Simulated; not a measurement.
# Angle-resolved view of monolayer ZrHBr, part 2 of 3

Wanted: the bands by layer, the work function or ionisation potential, and valence spectra of monolayer ZrHBr.

DFT, LDA, plane-wave PAW, default files, scalar-relativistic.

So far, work function, upper face (eV): step 3 (relaxation) 3.75.

### Step 4. Layer-resolved bands, DOS and potential

The main run: bands along the zone's path, the projected DOS and the planar potential.

File input.yaml:

```yaml
crystal:
  lattice:
    - [3.4509752348, -3.0e-10, 0.0]
    - [-1.7254876172, 2.9886322213, 0.0]
    - [0.0, 0.0, 21.775042781]
  atoms:
    - { symbol: Br, position: [0.6666666667, 0.3333333333, 0.6478973802] }
    - { symbol: Zr, position: [0.3333333333, 0.6666666667, 0.5640838869] }
    - { symbol: H, position: [0.6666666667, 0.3333333333, 0.5272228848] }
    - { symbol: H, position: [0.3333333333, 0.6666666667, 0.4727771152] }
    - { symbol: Zr, position: [0.6666666667, 0.3333333333, 0.4359161131] }
    - { symbol: Br, position: [0.3333333333, 0.6666666667, 0.3521026198] }
kpoints:
  mp_grid: { grid: [12, 12, 1] }
scf:
  occupations: { method: fermi_dirac, width: 0.05 }
  n_extra_bands: 8
hamiltonian:
  xc: lda
  pseudopotentials: { kind: paw }
output:
  forces: true
  write_potential: true
  volumetric_format: []
  efg: { contact_densities: true }
  dos:
    projected: true
    de: 0.05
    e_range: [-30, 12]
    method: { smearing: { sigma: 0.15, scheme: gaussian } }
  eigenstates:
    kpoints:
      - [0.33333333, 0.33333333, 0.0]
      - [0.31666667, 0.31666667, 0.0]
      - [0.3, 0.3, 0.0]
      - [0.28333333, 0.28333333, 0.0]
      - [0.26666667, 0.26666667, 0.0]
      - [0.25, 0.25, 0.0]
      # [... 40 more points ...]
      - [0.36666667, 0.26666667, 0.0]
      - [0.35, 0.3, 0.0]
    e_range: [-8.0, 4.0]
    unfold:
      supercell_matrix: [[1, 0, 0], [0, 1, 0], [0, 0, 1]]
      layers:
        axis: 3
        edges: [0.160734, 0.445979, 0.452472, 0.547528, 0.554021, 0.839266]
```

On the command line:

```sh
$ dft run input.yaml --threads 2 --pin off --max-ram 4096MiB --backend cpu --events-out ev --progress --plain --runs-dir out
```

Numbers of over 12 decimals in the logs are rounded to 6 here.

Output:

```text
[...]
Crystal: 6 atoms, lattice volume = 224.581 Å³
Basis set: ecut = 420 eV, 4357 PW (Γ)
Bands: 28, of which v1, the nominal top of the filled ones, is band 20 counted from 1 (19 counted from 0)
Symmetry: 12 space group operations
[...]
k-points: 19 of 144
[...]
SCF iter   1: F=—  HF=-13579.458656 eV  |F-HF|=—  |Δ(HF+E_count)|=         —  Δρ=6.68e-3  dr2=1.29e-1  ethr=1.77e-3  ⟨swp⟩=8.6  Hψ=3076  notcnv=0  defer=2
[...]
SCF iter   7: F=-13579.423060 eV  HF=-13579.423060 eV  |F-HF|=1.19e-8  |Δ(HF+E_count)|=   5.41e-7  Δρ=3.58e-6  dr2=2.31e-8  ethr=2.50e-10  ⟨swp⟩=17.8  Hψ=5027  notcnv=0
SCF 1 converged in 7 iterations: F = -13579.423060 eV  dr2 = 2.31e-8
[...]
SCF converged after 7 iterations
Free energy (F): -13579.423060 eV
[...]
Internal energy: -13579.405820 eV  (E = F + TS)
E sigma→0 (E₀):  -13579.414440 eV
Entropy (-TS):   -0.017240 eV (-2.873 meV/atom)
Fermi energy:    2.586475 eV
[...]
--- Forces (eV/Å), atoms counted from 1 ---
  atom   1  Br    -0.00000000    -0.00000000     0.11251575
  atom   2  Zr    -0.00000000    -0.00000000     0.08125204
  atom   3  H     -0.00000000    -0.00000000     0.00897825
  atom   4  H      0.00000000     0.00000000    -0.00897825
  atom   5  Zr     0.00000000     0.00000000    -0.08125204
  atom   6  Br     0.00000000     0.00000000    -0.11251575
  max |Σ_I F_I| component: 2.78e-17 eV/Å
[...]
atom   1  Br V_zz =    +0.744730   η = 0.0000   by run symmetry: allowed
            electrostatic potential = -4901.991170 V   contact ρ = 291865.258065 e/Å³
  atom   2  Zr V_zz =    -0.203105   η = 0.0000   by run symmetry: allowed
            electrostatic potential = -5915.642120 V   contact ρ = 488364.202942 e/Å³
  atom   3  H  V_zz =    +0.359222   η = 0.0000   by run symmetry: allowed
            electrostatic potential = -36.122515 V   contact ρ = 2.754368 e/Å³
  atom   4  H  V_zz =    +0.359222   η = 0.0000   by run symmetry: allowed
            electrostatic potential = -36.122515 V   contact ρ = 2.754368 e/Å³
  atom   5  Zr V_zz =    -0.203105   η = 0.0000   by run symmetry: allowed
            electrostatic potential = -5915.642120 V   contact ρ = 488364.202942 e/Å³
  atom   6  Br V_zz =    +0.744730   η = 0.0000   by run symmetry: allowed
            electrostatic potential = -4901.991170 V   contact ρ = 291865.258065 e/Å³
--- Band table (eV; the first three rows and the last of 19) ---
  k-point 0: bands = [... 16 lower, -1.0025, -1.0025, 1.8132, 2.5772, 2.5772, 3.0913, 3.0913, 4.7047, ... 4 higher]
  k-point 1: bands = [... 16 lower, -1.1004, -1.0580, 1.8070, 2.3614, 2.6074, 2.9778, 3.2002, 4.5283, ... 4 higher]
  k-point 2: bands = [... 16 lower, -1.2312, -1.2127, 1.6316, 1.9625, 2.7490, 2.9662, 3.5260, 4.3587, ... 4 higher]
  k-point 18: bands = [... 16 lower, -2.2133, -2.2133, 0.7070, 2.9215, 3.1538, 4.7852, 4.7852, 4.8305, ... 4 higher]
```

Elapsed: 9.9 s, on 2 threads of Arm Neoverse V2, shared host; peak memory 0.54 GiB; 19 s of CPU time.

Numbers from this step:

* free energy: -13579.4231 eV
* energy at zero smearing: -13579.4144 eV
* Fermi energy: 2.586 eV
* share of occupied states in no projected shell: 0.0067 of the occupied states in the window
* DOS at the Fermi level: 1.996 states/eV/cell

A(k,E), total over k along the path and E. Zero: Fermi level.

Values in eV⁻¹, 12 rows by 16 columns, each cell a mean:
```
2.79 1.96 1.36 2.02 3.01 3.57 3.92 3.74 3.17 2.79 2.89 2.32 1.44 1.66 2.32 2.87
0.48 0.91 1.39 1.95 1.58 0.82 0.65 0.71 1.24 1.69 1.53 0.94 0.85 0.50 0.35 0.45
1.85 1.50 1.16 1.12 1.53 2.54 3.12 2.90 2.32 1.76 0.99 0.63 0.53 0.86 1.37 1.85
0.24 0.69 1.10 1.26 1.85 2.20 1.83 2.01 1.77 1.01 0.75 0.79 0.84 1.00 0.75 0.24
0.39 0.53 0.82 1.13 0.97 0.48 0.41 0.42 0.74 1.30 1.32 1.08 1.00 0.79 0.55 0.39
0.78 0.67 0.45 0.23 0.17 0.17 0.19 0.18 0.17 0.20 0.33 0.48 0.50 0.52 0.65 0.78
0.12 0.12 0.14 0.19 0.31 0.59 1.05 0.79 0.42 0.26 0.19 0.17 0.16 0.14 0.12 0.12
0.24 0.29 0.65 1.76 2.73 4.19 4.16 4.33 3.46 2.51 1.91 1.30 0.99 0.51 0.27 0.23
2.03 2.23 2.86 2.46 2.45 1.46 1.19 1.24 2.03 2.04 2.30 2.81 3.07 3.44 2.48 2.03
2.40 2.66 1.91 1.98 1.25 0.47 0.29 0.35 0.82 1.79 1.12 0.83 0.83 0.99 2.20 2.38
3.83 2.93 2.37 1.48 0.90 0.38 0.22 0.27 0.65 1.20 2.30 2.38 2.06 2.16 2.70 3.79
0.46 0.81 1.09 0.99 0.51 0.77 0.91 0.87 0.56 0.73 1.10 1.43 1.76 1.69 1.25 0.51
```
Columns: k along the path (Å⁻¹) from 0 to 2.87; rows upwards: E (eV) from -7.7 to 2.44.

A(k,E), top over k along the path and E. Zero: Fermi level.

Ten even steps from '_' (0.03 eV⁻¹) to '@' (2.55 eV⁻¹), each cell a mean:
```
++----::....--====++++**##**++======--------::..::--====++++
..::::........::::----::::::------::------::......____......
____....::::::::..______________..::..::..__________________
..________....::--::..........::::..::............________..
----::........__..::--======------::..______________..::----
__..::..........::::----------::..__________________..::..__
______..........::::::......::::::..____________......______
____________....::..............::::::............__________
__________......__________________........__________________
__________________________________________........__________
____________________________________________________________
____________________________________________________________
__________________..::--==--::..____________________________
____________..--++**%%@@@@@@@@**++==--....__________________
______..::==++====**==::::::==**====++++++++++====..________
------======----==::..........::==----------====++**==------
....::====--::----::::........::----........::::::--++--....
==++++--::::==--..______________..----..____________..==++==
++==----====--..____________________--==--::------------==++
****++====::::::..______________....::--==--::......::--++**
__..::::..________................______..::----------::..__
______________________________________......::::::::..______
```
Columns: k along the path (Å⁻¹) from 0 to 2.87; rows upwards: E (eV) from -7.7 to 2.44.

A(k,E), middle over k along the path and E. Zero: Fermi level.

Ten even steps from '0' (0.03 eV⁻¹) to '9' (1.50 eV⁻¹), each cell a mean:
```
755312456679998655444322245667
122232123443334433444321100111
001223431100000112221111000000
100011234211111222334444421001
332332112344544445421100123233
011111233456665421000000001110
000112223332223321000000111000
000000123211111233221111100000
111123320000000002332222221111
554321000000000000011222233455
000000000000000000000000000000
000000000000000000000000000000
000000000000000000000000000000
000000011122222110000000000000
000112233432223343321111100000
555443331011111012344444444455
111111101111111110012233332111
211110000000000000000000111112
233221000000000000012345555542
654322221000000012222222211246
112443101111111110011100011211
000013530000000002443322221000
```
Columns: k along the path (Å⁻¹) from 0 to 2.87; rows upwards: E (eV) from -7.7 to 2.44.

Peaks of A(k,E) at the labelled points: for each region the eleven nearest the zero at most, each over 6 % of that point's highest, and the highest may be left out; weight and spread sum the levels within three half widths or 0.3 eV, so near peaks share levels. Peaks of the spectral function, the first 40 of 71 rows:

```tsv
point	weight on	E (eV)	A (1/eV)	weight near the peak	rms spread of levels (eV)
K	total	-6.48	6.716	4	0.086
K	total	-5.8	4.781	2	0
K	total	-4.8	4.42	2	0
K	total	-1.88	2.179	1	0
K	total	0.36	2.871	2	0.116
K	total	0.54	2.881	2	0.116
K	total	2.22	6.544	3	0.021
K	top	-6.4	2.721	1.558	0.084
K	top	-5.8	2.058	0.869	0
K	top	-4.8	1.548	0.696	0
K	top	-1.88	0.391	0.174	0
K	top	0.36	1.064	0.735	0.116
K	top	0.54	1.044	0.735	0.116
K	top	2.22	2.239	1.031	0.021
K	middle	-6.54	1.675	0.802	0.04
K	middle	-5.8	0.571	0.223	0
K	middle	-4.8	1.245	0.573	0
K	middle	-1.88	1.275	0.595	0
K	middle	0.56	0.606	0.384	0.114
K	middle	2.22	1.708	0.776	0.022
Γ	total	-7.16	2.159	1	0
Γ	total	-4.98	2.297	1	0
Γ	total	-4.04	3.116	3	0.197
Γ	total	-3.62	8.516	5	0.179
Γ	total	-0.78	2.388	1	0
Γ	total	0	4.717	2	0
Γ	total	0.5	4.702	2	0
Γ	total	2.18	7.748	5	0.174
Γ	top	-7.16	0.78	0.361	0
Γ	top	-4.98	0.858	0.37	0
Γ	top	-3.62	4.06	2.234	0.154
Γ	top	-0.78	0.829	0.349	0
Γ	top	0	1.436	0.598	0
Γ	top	0.5	1.632	0.701	0
Γ	top	2.18	2.532	1.738	0.189
Γ	middle	-7.16	0.497	0.231	0
Γ	middle	-4.98	0.561	0.252	0
Γ	middle	-4.06	0.793	0.413	0.147
Γ	middle	-3.64	0.301	0.452	0.182
Γ	middle	-0.78	0.615	0.256	0
```

The DOS has structure finer than the step of the table below, so its rows give means over 2 eV, whole bins alone (the curve runs from -29.8 to 2.23 eV). Peaks (eV: height): total -27.5: 22.3, -16.9: 7.22, -6.5: 5.74, -4.7: 7.19; Br 4p -6.5: 3.23, -4.7: 4.59; Zr 4d -4.8: 1.44, -1.8: 2.96, -0.8: 3.42, 0.4: 3.45; H 1s -27.8: 0.307, -7.5: 0.761, -6.4: 1.01, -4.7: 1.02; Zr 5s -17.3: 0.357, -7.5: 0.471, -1.7: 0.312, -0.8: 0.136.

* holds the states left over by the projection beside any projected weight of its own. Table of DOS by E, zero at the Fermi level; means over each step; 7 of 8 lines; values in states/eV/cell:

```tsv
E (eV)	total	Br 4p	Zr 4d	H 1s	Zr 5s	Zr 5p*	Br 4s
-28	5.99	0.0314	0.0209	0.0492	0.0157	0	0.0123
-26	0.00631	1.1e-5	8.2e-6	1.5e-6	3.0e-6	0	0
-24	0	0	0	0	0	0	0
-22	0	0	0	0	0	0	0
-20	0	0	0	0	0	0	0
-18	0.833	0.00591	0.0355	0.00103	0.0881	0.0103	0.691
-16	1.17	0.00484	0.0860	0.00229	0.0289	0.0115	1.03
-14	0	0	0	0	0	0	0
-12	0	0	0	0	0	0	0
-10	0	0	0	0	0	0	0
-8	0.986	0.307	0.162	0.285	0.188	0.0210	0.0221
-6	3.65	2.33	0.671	0.433	0.107	0.0726	0.0367
-4	3.37	2.37	0.593	0.330	0.0144	0.0429	0.0182
-2	0.913	0.0676	0.715	0.00802	0.0702	0.0481	0.00433
0	2.49	0.191	2.15	0.0185	0.0432	0.0891	0.00122
```

Simulated valence spectra by photon energy, shown to 13 eV, since a deeper line would dwarf them at some energies; the 100 % can be that line's tail at the edge; this run's widths, added to any smearing of the DOS itself: Gaussian 0.35 eV, Lorentzian 0.1 eV. The intensity by binding energy, zero at the Fermi level; values in % of the maximum within 13 eV:

```tsv
binding energy (eV)	150 eV	600 eV	1486.7 eV	9251.7 eV
-1	0.526	0.501	0.355	0.245
0	15.6	14.8	8.82	2.98
1	34.5	32.4	19.8	8.46
2	21.6	20.3	13.1	7.64
3	2.04	2.05	1.93	1.85
4	56.0	58.2	59.8	59.0
5	80.9	80.8	79.9	81.9
6	57.6	56.1	56.5	61.4
7	40.7	38.8	38.3	43.2
8	8.19	5.71	6.12	13.1
9	0.656	0.571	0.588	0.896
10	0.339	0.306	0.319	0.498
11	0.260	0.228	0.246	0.451
12	0.246	0.203	0.230	0.505
```

Maxima picked by a test of local sharpness, so broad peaks and shoulders can be missing; peaks within 0.45 eV of a curve's cut are left out. Valence peaks, by row:

```tsv
photon energy (eV)	binding energy (eV)	height (% of the maximum within 13 eV)	main shell	its share (%)
150	27.55	446.3	Zr 4p	98.84
150	16.9	210.3	Br 4s	95.58
150	6.4	73.37	Br 4p	62.82
150	4.65	100	Br 4p	68.83
150	1.7	45.85	Zr 4d	86.28
150	0.75	52.34	Zr 4d	92.82
600	27.55	695.5	Zr 4p	99.45
600	16.9	115	Br 4s	92.92
600	6.4	71.4	Br 4p	70.4
600	4.65	100	Br 4p	75.07
600	1.7	42.78	Zr 4d	87.34
600	0.75	49.28	Zr 4d	93.12
1487	27.55	904.2	Zr 4p	99.57
1487	16.9	152.9	Br 4s	96.3
1487	6.4	69.62	Br 4p	81.26
1487	4.6	100	Br 4p	85.34
1487	1.7	27.5	Zr 4d	76.61
1487	0.75	29.83	Zr 4d	86.73
9252	27.55	1306	Zr 4p	99.37
9252	16.9	623.8	Br 4s	98.89
9252	6.4	69.77	Br 4p	85.4
9252	4.6	100	Br 4p	89.87
9252	1.7	16.87	Zr 5s	31.9
9252	0.75	11.83	Zr 4d	44.13
```

The planar mean, electrostatic potential oscillates, so the rows of the table below give means over windows of 1 Å about each position, cut where the curve ends. Its maxima inside the range that stand out by 2 % of the span (Å: eV): 8.6: -4.48, 10.9: 0.206, 13.2: -4.48. Its minima: 7.7: -13.5, 9.4: -15.9, 12.3: -15.9, 14.1: -13.5.

From the Fermi level. Table of planar mean, electrostatic potential by z; means over each step:

z (Å), planar mean, electrostatic potential (eV) and a bar from the least value:
```
        0        3.7 ##############################
        1        3.7 ##############################
        2        3.7 ##############################
        3        3.7 ##############################
        4        3.7 ##############################
        5        3.7 ##############################
        6        3.3 #############################
        7       -4.0 ################
        8      -10.2 #####
        9      -10.4 ####
       10      -10.3 ####
       11       -1.7 ####################
       12      -12.8 
       13       -8.1 ########
       14      -11.4 ##
       15       -0.9 ######################
       16        3.6 ##############################
       17        3.7 ##############################
       18        3.7 ##############################
       19        3.7 ##############################
       20        3.7 ##############################
       21        3.7 ##############################
```

[end of part 2 of 3]

[Logs are printed without paths, hosts, clocks, repeated set-up lines and the standing remarks that a program may print on its own settings, such as how far it seeks lower states.]

[Hosts, paths, dates, database ids (printed as entryN), source tags and the programs' standing remarks are cut or masked in the printed files.]

[Maps of the electrostatic potential energy from the program leave out the sawtooth potential of an applied field or a dipole correction, so their vacuum need not be flat; work functions include it.]
